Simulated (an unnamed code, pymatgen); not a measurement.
## LuPO4: a ladder of relaxations against experiment

A determination of LuPO4 (doi:10.2138/am.2009.2899, 2009; from the Crystallography Open Database) has the symmetry I4_1/amd by its coordinates and, in the standard setting, a = 6.7895 Å, c = 5.9560 Å, at 298.15 K. Of 2 other database entries left by a screen for date, conditions and known doubts (one for each paper, copies merged, outliers from papers on other subjects dropped), 2 agree within 0.3 % on the edges; their volumes differ by -0.3 to +0.1 %. The database also has entries of this formula in I4_1/a, which weren't examined. The calculations give a static lattice, without the thermal and zero-point expansion that the measured cell holds, so a cell somewhat smaller than measured can be the better one. How near does each level of theory come, and at what cost?

Program: the unnamed code. Level of theory: plane-wave DFT, scalar-relativistic, without spin-orbit coupling; levels PBEsol, r2SCAN, LDA, r2SCAN+rVV10 and r2SCAN-D4, program as each step says. Results are calculated unless marked as measured.

Report form: the programs' logs are mostly left out.

## 1. The starting structure

The structure is tetragonal, space group I4_1/amd (No. 141). The conventional cell has a = 6.790 Å, b = 6.790 Å, c = 5.956 Å, α = 90.00°, β = 90.00°, γ = 90.00°. Nearest to Lu lie 8 O at 2.25 to 2.36 Å. Nearest to P lie 4 O at 1.53 Å. Nearest to O lie 1 P at 1.53 Å and 2 Lu at 2.25 to 2.36 Å. Farther neighbours and most contacts between anions are not listed.

## 2. PBEsol, the base run

The work starts with PBEsol at the base settings of this series. The cutoff is 420 eV.

Input file input.yaml:

```yaml
crystal:
  lattice:
    - [-3.39475, 3.39475, 2.978]
    - [3.39475, -3.39475, 2.978]
    - [3.39475, 3.39475, -2.978]
  atoms:
    - { symbol: Lu, position: [0.75, 0.25, 0.5] }
    - { symbol: Lu, position: [0.0, 0.0, 0.0] }
    - { symbol: P, position: [0.5, 0.5, 0.0] }
    - { symbol: P, position: [0.25, 0.75, 0.5] }
    - { symbol: O, position: [0.519, 0.3413, 0.1777] }
    - { symbol: O, position: [0.0913, 0.4136, 0.3223] }
    - { symbol: O, position: [0.1636, 0.3413, 0.8223] }
    - { symbol: O, position: [0.0913, 0.769, 0.6777] }
    - { symbol: O, position: [0.231, 0.9087, 0.3223] }
    - { symbol: O, position: [0.6587, 0.481, 0.8223] }
    - { symbol: O, position: [0.5864, 0.9087, 0.6777] }
    - { symbol: O, position: [0.6587, 0.8364, 0.1777] }
kpoints:
  mp_grid: { grid: [6, 6, 6] }
scf:
  occupations: { method: fermi_dirac, width: 0.05 }
hamiltonian:
  xc: pbesol
  pseudopotentials: { kind: paw, paw: { folder: soft_1 }, xc_functional: pbe }
relax:
  f_tol: 0.01
  max_steps: 60
  cell: { stress_tol: 0.02 }
output:
  forces: true
  stress: true
  write_density: true
  write_potential: true
  elf: true
  volumetric_format: npy
```

Launch:

```
$ dft run input.yaml --threads 4 --pin off --max-ram 8192MiB --backend cpu --events-out ev --progress --plain --runs-dir out
```

The job ended after 31 s (4 threads of Intel Xeon Platinum 8488C (Sapphire Rapids), shared host; peak memory 0.73 GiB; 1.9 min of CPU time).

The PAW files were generated with PBE; the program regenerates their frozen core and local potential for this functional.

The steps of the relaxation:

```tsv
step	energy less that of the first step (eV)	largest force component (eV/Å)	pressure (GPa)	volume (Å³)
1	0.0000	0.7284	1.53	137.28
2	-0.0552	0.3190	2.65	135.45
3	-0.0743	0.1174	0.59	136.53
4	-0.0791	0.0647	0.56	136.81
5	-0.0797	0.0049	0.02	137.06
6	-0.0797	0.0001	0.00	137.06
7*	-0.0792	0.0001	0.00	137.06
8	-0.0792	0.0000	0.00	137.06
9*	-0.0792	0.0000	0.00	137.06
```

Relaxation steps marked * repeat the geometry before them on a plane-wave basis chosen anew for their cell, so energy and pressure can jump there.

Forces are held to the 16 operations that the run works with; a distortion that breaks them can't arise in this run.

```tsv
conventional cell, symmetrised	before	after	change
a (Å)	6.790	6.794	+0.1 %
b (Å)	6.790	6.794	+0.1 %
c (Å)	5.956	5.940	-0.3 %
volume (Å³/atom)	11.44	11.42	-0.2 %
```

The atoms that moved most (Å, as changes of fractional coordinates times the final cell):

```tsv
atom	dx	dy	dz	length
O7	0.000	0.003	-0.030	0.030
O6	0.003	0.000	-0.030	0.030
O8	-0.003	0.000	-0.030	0.030
O10	0.003	0.000	0.030	0.030
O5	0.000	-0.003	-0.030	0.030
O9	0.000	0.003	0.030	0.030
O11	0.000	-0.003	0.030	0.030
O12	-0.003	0.000	0.030	0.030
```

Final coordinates:

```cif
data_structure
_symmetry_space_group_name_H-M 'P 1'
_symmetry_Int_Tables_number 1
_cell_length_a 5.6477
_cell_length_b 5.6477
_cell_length_c 5.6477
_cell_angle_alpha 106.052
_cell_angle_beta 106.052
_cell_angle_gamma 116.550
_cell_volume 137.06
loop_
_atom_site_label
_atom_site_type_symbol
_atom_site_fract_x
_atom_site_fract_y
_atom_site_fract_z
_atom_site_occupancy
Lu1 Lu 0.75000 0.25000 0.50000 1
Lu2 Lu 0.00000 0.00000 0.00000 1
P3 P 0.50000 0.50000 0.00000 1
P4 P 0.25000 0.75000 0.50000 1
O5 O 0.51350 0.33626 0.17724 1
O6 O 0.08626 0.40902 0.32276 1
O7 O 0.15902 0.33626 0.82276 1
O8 O 0.08626 0.76350 0.67724 1
O9 O 0.23650 0.91374 0.32276 1
O10 O 0.66374 0.48650 0.82276 1
O11 O 0.59098 0.91374 0.67724 1
O12 O 0.66374 0.84098 0.17724 1
```

Conventional cell: a = 6.7936 Å (+0.06 %), c = 5.9395 Å (-0.28 %); volume 11.422 Å³ an atom.

PBEsol: volume error -0.2 %.

Valence density in the ac plane of the conventional cell at fractional y = 0.000, with atoms of Lu and P and O within 0.2 Å of it. It is the smooth field of the valence electrons, not physical close to the nuclei.

Ten steps, logarithmic in the rise over the least value, from '0' (0 e/Å³) to '9' (40 e/Å³), each cell a mean:
```
9731112211112210158
5410000123311000135
2111100257641001111
0123311479952123321
1246531379852245531
1356531145531246642
1344320012100134432
0122100000000012221
0110000001100000111
1100000011110000011
1100000111110000001
0000001110011100000
1000123321123310000
3211245432245531013
7521356531246642147
9731245421134531259
```
Columns run along a (6.8 Å), rows up along c (5.9 Å), edges of the conventional cell, whose origin can differ from the input's. Atoms in or near the plane, at fractional coordinates: Lu at (0.50, 0.75), Lu at (0.00, 0.00), P at (0.00, 0.50), P at (0.50, 0.25), O at (0.32, 0.09), O at (0.68, 0.09), O at (0.82, 0.66), O at (0.18, 0.66).

Electrostatic potential energy in the ac plane of the conventional cell at fractional y = 0.000, with atoms of Lu and P and O within 0.2 Å of it. With pseudopotentials it is smooth inside the atoms' cores, unlike the true potential.

Ten even steps from '0' (-62 eV) to '9' (14 eV), each cell a mean:
```
0168998998898899730
3579999875689999863
7899998631158999987
9987798500027987799
9853478510037864469
7743479752368953357
3455699987789985553
2368999999999999842
2379999999999999852
4689999987789999975
8899999743368999998
9999999632248999999
8999987632357899998
5789854454554469976
1378743478853358851
0058854699975579720
```
Columns run along a (6.8 Å; values clipped at the 3rd and 97th percentile), rows up along c (5.9 Å), edges of the conventional cell, whose origin can differ from the input's. Atoms in or near the plane, at fractional coordinates: Lu at (0.50, 0.75), Lu at (0.00, 0.00), P at (0.00, 0.50), P at (0.50, 0.25), O at (0.32, 0.09), O at (0.68, 0.09), O at (0.82, 0.66), O at (0.18, 0.66).

## 3. r2SCAN

The meta-GGA r2SCAN adds the kinetic-energy density and is more flexible than a GGA; it wants a higher cutoff. The cutoff is 500 eV.

input.yaml: that of step 2 with these lines changed.

```diff
@@ -23,4 +23,4 @@
 hamiltonian:
-  xc: pbesol
-  pseudopotentials: { kind: paw, paw: { folder: soft_1 }, xc_functional: pbe }
+  xc: r2scan
+  pseudopotentials: { kind: paw, paw: { folder: soft_1 } }
 relax:
@@ -32,5 +32 @@
   stress: true
-  write_density: true
-  write_potential: true
-  elf: true
-  volumetric_format: npy
```

Wall time 34 s (4 threads); peak memory 1.1 GiB; 2.1 min of CPU time.

The PAW files were generated with PBE; the program regenerates their frozen core for this functional.

Conventional cell: a = 6.7967 Å (+0.11 %), c = 5.9542 Å (-0.03 %); volume 11.461 Å³ an atom.

r2SCAN: volume error +0.2 %, against -0.2 % for PBEsol; the edges move by 0.25 % at most.

## 4. LDA

The local density approximation comes next; it usually gives cells that are too small.

input.yaml: that of step 3 with these lines changed.

```diff
@@ -23,4 +23,4 @@
 hamiltonian:
-  xc: r2scan
-  pseudopotentials: { kind: paw, paw: { folder: soft_1 } }
+  xc: lda
+  pseudopotentials: { kind: paw, paw: { folder: soft_1 }, xc_functional: pbe }
 relax:
```

Elapsed: 26 s, on 4 threads; peak memory 0.71 GiB.

Conventional cell: a = 6.7100 Å (-1.17 %), c = 5.8938 Å (-1.04 %); volume 11.057 Å³ an atom.

LDA: volume error -3.3 %, against -0.2 % for PBEsol; the edges move by 1.23 % at most.

## 5. r2SCAN+rVV10

Semilocal functionals miss long-range dispersion, so an attractive term is added, which should shrink the cell. rVV10 is a nonlocal functional of the density, not a sum over atom pairs. The cutoff is 500 eV.

input.yaml: that of step 4 with these lines changed.

```diff
@@ -23,4 +23,5 @@
 hamiltonian:
-  xc: lda
-  pseudopotentials: { kind: paw, paw: { folder: soft_1 }, xc_functional: pbe }
+  xc: r2scan
+  pseudopotentials: { kind: paw, paw: { folder: soft_1 } }
+  dispersion: rvv10
 relax:
```

Elapsed: 49 s, on 4 threads; peak memory 1.3 GiB.

Conventional cell: a = 6.7689 Å (-0.30 %), c = 5.9469 Å (-0.15 %); volume 11.353 Å³ an atom.

r2SCAN+rVV10: volume error -0.8 %, against +0.2 % for r2SCAN; the edges move by 0.41 % at most.

## 6. r2SCAN-D4

A dispersion term is added to r2SCAN, to see how much it pulls the cell in. D4 scales its coefficients with the atomic charges, which D3 doesn't. The cutoff is 500 eV.

input.yaml: that of step 5 with these lines changed.

```diff
@@ -25,3 +25,3 @@
   pseudopotentials: { kind: paw, paw: { folder: soft_1 } }
-  dispersion: rvv10
+  dispersion: d4
 relax:
```

The job ended after 37 s (4 threads; peak memory 1.1 GiB).

Conventional cell: a = 6.7764 Å (-0.19 %), c = 5.9455 Å (-0.18 %); volume 11.376 Å³ an atom.

r2SCAN-D4: volume error -0.6 %, against +0.2 % for r2SCAN; the edges move by 0.30 % at most.

## 7. All runs together

```tsv
run	Δa (%)	Δc (%)	c/a	ΔV (%)	largest atom shift from the start (Å)	wall time
PBEsol	+0.06	-0.28	0.8743	-0.2	0.030	31 s
r2SCAN	+0.11	-0.03	0.8760	+0.2	0.021	34 s
LDA	-1.17	-1.04	0.8784	-3.3	0.031	26 s
r2SCAN+rVV10	-0.30	-0.15	0.8786	-0.8	0.020	49 s
r2SCAN-D4	-0.19	-0.18	0.8774	-0.6	0.020	37 s
```

The measured c/a is 0.8772. Shifts are changes of fractional coordinates times the final cell. The unnamed code times are on 4 threads of Intel Xeon Platinum 8488C (Sapphire Rapids), shared host.

## 8. Results

* measured volume: 11.440 Å³ an atom
* range over the levels shown, base settings: -3.3 to +0.2 %
* a, PBEsol: 6.7936 Å (measured 6.7895 Å)
* c, PBEsol: 5.9395 Å (measured 5.9560 Å)

**Reading.** Among the levels shown here at base settings, nearest the measured volume is PBEsol (-0.2 %) and furthest LDA (-3.3 %). Thermal and zero-point motion add to the measured volume, from a few tenths of a percent in stiff or open networks to a few percent in soft salts, soft metals and crystals of the lightest elements, and a static lattice lacks it, so the fair target lies somewhat below the measured value, by an amount that wasn't calculated. The other entries differ from the reference by up to 0.3 % in volume. The order among levels that lie close together is therefore not settled, and convergence was looked at for the base level at most. PBEsol adds 3.2 points of volume to LDA, and both lie below the measurement. Dispersion changes the volume by -0.9 points in r2SCAN+rVV10 and -0.7 points in r2SCAN-D4. No denser mesh or higher cutoff was run at the base level, so convergence in that isn't shown. Entries of lower symmetry may be the phase that is stable on cooling, which a static calculation would prefer. Among the unnamed-code levels shown, wall times run from 26 s (LDA) to 49 s (r2SCAN+rVV10); they depend on the number of relaxation steps and on a shared host as well as on the functional. The series held 1 more run that this account leaves out. A further level at base settings is among them, so «nearest», «furthest» and the ranges hold for the levels shown alone.

[Logs are printed without paths, hosts, clocks, repeated set-up lines and the standing remarks that a program may print on its own settings, such as how far it seeks lower states.]

[Hosts, paths, dates, database ids (printed as entryN), source tags and the programs' standing remarks are cut or masked in the printed files.]

[Quantum ESPRESSO's closing line is left out.]
